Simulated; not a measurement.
# Cd_i (6-fold void) (−1) in a 72-atom cell of CdSe (P6_3mc), part 2 of 2

One charge state (−1) of a self-interstitial in CdSe (P6_3mc), run in a cell of 72 host atoms with 1 Cd put in.

Plane-wave PAW DFT, r2SCAN; relaxation and single points of a defect supercell at fixed charge in a uniform background.

So far: The starting structure; Geometry, r2SCAN.

### 3. Single point

Level of this step: plane-wave PAW DFT, r2SCAN; single point of a charged defect supercell on the structure relaxed with r2SCAN; PAW set soft_1.

Defect states can disperse in a cell of this size, so the energy is taken again at a 2×2×2 shifted mesh, on the relaxed structure. This run also reports how far each state near the gap is spread, and the spin density at the nuclei.

The sampling is now a 2×2×2 shifted mesh.

Input file qm1_M1.point/input.yaml:

```yaml
crystal:
  checkpoint: "../qm1_M1.relax.run"
  host: checkpoint
total_charge: -1
basis:
  ecutwfc: 500
  xc_grid: 2
hamiltonian:
  xc: r2scan
  pseudopotentials: { kind: paw, paw: { folder: soft_1 } }
kpoints:
  mp_grid: { grid: [2, 2, 2], shift: [0.5, 0.5, 0.5] }
magnetization:
  spin_polarized: true
  initial_magnetization: 1
  spin_locking: { lock_magnetization: hard }
scf:
  occupations: { method: fermi_dirac, width: 0.01 }
  max_iter: 100
output:
  forces: true
  eigenvalues: true
  charged_corrections:
    epsilon: [8.02, 8.02, 8.09]
    static_epsilon: [11.43, 11.43, 12.09]
    defect_position: [0.666667, 0.666667, 0.344]
  eigenstates: { localisation: true }
  populations: true
  efg: {}
checkpoint:
  read: "../qm1_M1.relax.run"
  write: "../qm1_M1.point.run"
  compress: false
  write_wavefunctions: false
  write_every: 100000
```

Launch:

```bash
$ dft run input.yaml --threads 32 --pin off --max-ram 56524MiB --backend cuda --events-out ev --progress --plain --runs-dir out --max-vram 78GiB
```

Output:

```text
[...]
crystal.checkpoint: the structure is that of <dir>, a `relax` run, at its step 5: its result, under r2scan at a charge of -1 e; 73 atoms read, 0 with a starting moment; crystal.structure_sha256 for th [...]
Cd: output.efg is read without spin–orbit coupling, which moves field gradients at and beside such atoms by some per cent and up to a factor of two; PAW files take it under magnetization.noncollinear  [...]
[...]
Crystal: 73 atoms, lattice volume = 2079.577 Å³
Basis set: ecut = 500 eV, 52785 PW (Γ), exchange–correlation on 192×192×216 points (8 copies of the dense FFT grid, shifted against one another)
[...]
k-points: 4 of 8 (time reversal used)
[...]
SCF iter   1: F=—  HF=-503182.129214 eV  |F-HF|=—  |Δ(HF+E_count)|=         —  Δρ=3.93e-4 (↑3.22e-4 ↓3.93e-4)  dr2=1.70e-2  dr2_τ=6.39e-5  dr2_m=4.58e-4  M=1.000 μB ∫|m|=1.046 μB  β_m=1.20  ethr=1.38e [...]
[...]
SCF 1 converged in 11 iterations: F = -503182.157919 eV  dr2 = 1.45e-8
[...]
SCF converged after 11 iterations
[...]
--- Löwdin populations: 73 sites ---
[...]
spilling = 0.005059 (of n_electrons = 1317.000000)
[...]
```

Wall time 26 s (1 × NVIDIA GB200 with 32 threads of Arm Neoverse V2, shared host); peak memory 8.8 GiB.

Under r2SCAN at a 2×2×2 shifted mesh the largest force component on this structure is 0.10 eV/Å.

States next to the filling edge at the first k-point, on the run's own zero (eigenstates.tsv). The participation number counts the atoms that a state is spread over, of 73; bands count from 0.

| spin | band | energy (eV) | occupation | participation | largest share on | share |
| --- | --- | --- | --- | --- | --- | --- |
| down | 652 | 6.389 | 1.00 | 45.9 | Se51 | 0.04 |
| down | 653 | 6.413 | 1.00 | 47.6 | Se64 | 0.03 |
| down | 654 | 6.425 | 1.00 | 49.9 | Se48 | 0.04 |
| down | 655 | 6.566 | 1.00 | 51.4 | Se3 | 0.03 |
| down | 656 | 6.610 | 1.00 | 50.6 | Se56 | 0.03 |
| down | 657 | 8.214 | 1.00 | 8.9 | Cd73 | 0.30 |
| down | 658 | 9.197 | 0.00 | 70.0 | Cd73 | 0.03 |
| down | 659 | 9.641 | 0.00 | 56.6 | Cd45 | 0.04 |
| down | 660 | 9.721 | 0.00 | 56.1 | Cd37 | 0.04 |
| down | 661 | 9.925 | 0.00 | 46.4 | Cd69 | 0.05 |
| down | 662 | 9.959 | 0.00 | 43.0 | Cd34 | 0.08 |
| up | 653 | 6.404 | 1.00 | 47.6 | Se64 | 0.03 |
| up | 654 | 6.416 | 1.00 | 49.9 | Se48 | 0.04 |
| up | 655 | 6.557 | 1.00 | 51.4 | Se3 | 0.03 |
| up | 656 | 6.602 | 1.00 | 50.6 | Se56 | 0.03 |
| up | 657 | 8.172 | 1.00 | 8.8 | Cd73 | 0.30 |
| up | 658 | 9.169 | 1.00 | 70.2 | Cd73 | 0.03 |
| up | 659 | 9.619 | 0.00 | 57.1 | Cd45 | 0.04 |
| up | 660 | 9.697 | 0.00 | 56.4 | Cd37 | 0.04 |
| up | 661 | 9.903 | 0.00 | 46.9 | Cd69 | 0.05 |
| up | 662 | 9.937 | 0.00 | 42.2 | Cd34 | 0.08 |
| up | 663 | 10.045 | 0.00 | 59.3 | Cd42 | 0.04 |

The atoms' spheres hold 0.51 of the 1 μB, none over 0.04 μB.

Isotropic hyperfine couplings from the contact spin densities (Fermi contact term with core polarisation, no dipolar part), the largest:

| atom | isotope | distance from the centre (Å) | contact spin density (e/Å³) | A (MHz) |
| --- | --- | --- | --- | --- |
| Cd73 | 111Cd | 0.05 | 7.49 | -1056.3 |
| Cd2 | 111Cd | 6.76 | 1.87 | -263.6 |
| Cd1 | 111Cd | 8.22 | 1.75 | -246.6 |
| Cd25 | 111Cd | 6.97 | 1.75 | -246.4 |
| Cd5 | 111Cd | 6.98 | 1.74 | -245.8 |
| Cd17 | 111Cd | 6.97 | 1.72 | -243.3 |
| Cd6 | 111Cd | 8.82 | 1.70 | -240.6 |
| Cd26 | 111Cd | 6.76 | 1.70 | -240.0 |
| Cd18 | 111Cd | 6.76 | 1.69 | -239.1 |
| Cd41 | 111Cd | 6.99 | 1.65 | -233.1 |

From the caveats of place-levels on the r2SCAN run of this state at a 2×2×2 shifted mesh, each cut to its opening words:

- charge −1 (1 μB): it parts from the run at its places by a charge that spreads by about 5.2 Å along one vector (2 Å or more is wide), by its potential at epsilon [8.02, 8.02, [...]
- charge −1 (1 μB): a band-filling correction moves a carrier to the host's band edge, which changes its energy by -1.222 eV
- charge −1 (1 μB): its displacements don't fall off away from the defect: farther atoms stand 0.045 Å off the host's places
- charge −1 (1 μB): its moments are held at its close (magnetization.spin_locking), by a field of 0.175 eV a Bohr magneton, and its energy and levels are of the state that this [...]
- charge −1 (1 μB): flagged: stability check not made

### 4. Results

| Quantity | Value |
| --- | --- |
| charge | −1 |
| total moment | 1.00 μB, locked in the input |
| energy gained in the first finished relaxation of this state as set up | 0.89 eV, from the start as set up |
| largest displacement from the places given at the start | 0.17 Å |
| neighbours of Cd73 | Cd 2.90, Cd 2.90, Cd 2.91, Se 2.96, Se 2.97, Se 2.98 Å |
| states at the filling edge | highest filled above lowest empty |

What this shows: At charge −1 the cell relaxes by 0.89 eV from its start (a figure that depends in part on that start) in its first finished relaxation; after the last one (r2SCAN) atoms stand up to 0.17 Å from the places given at the start. place-levels (r2SCAN) holds charge −1 at 1 μB, and puts (0/−1) at 1.10 eV (with band filling) (no change of the lowest state) above the valence top, with a gap of 1.10 eV. The energy fell by 0.890 eV from the randomly displaced start; against the sites as typed, Se36 ends farthest off, by 0.17 Å. Against a neutral run at the same places, place-levels reads the difference in charge as wide (5.16 Å where it is widest against the cell, wide from 1.95 Å); the carrier so read can be that of either run. Under r2SCAN at a 2×2×2 shifted mesh, the highest filled level lies above the lowest empty one, over k-points or spin channels, under a smearing of 0.01 eV. Under r2SCAN at a 2×2×2 shifted mesh, the place-levels run that reads this state adds a band-filling term of -1.22 eV, which it does where it finds carriers beyond a band edge of the host. Under r2SCAN the spin or a carrier reads as spread out; as far as it is, those hyperfine couplings shrink as the cell grows and aren't those of a centre alone. Limits: r2SCAN makes the gap too small and tends to spread out bound carriers; spin–orbit coupling, which can matter with heavy atoms, is left out.

[Logs are printed without paths, hosts, clocks, repeated set-up lines and the standing remarks that a program may print on its own settings, such as how far it seeks lower states.]

[Hosts, paths, dates, database ids (printed as entryN), source tags and the programs' standing remarks are cut or masked in the printed files.]

[A defect's name tells the site on which it was built; relaxed atoms can leave that site.]

[For some hosts the program warned that the k-mesh of the response run may be too coarse for force constants and the static dielectric constant; such warnings are not shown here.]
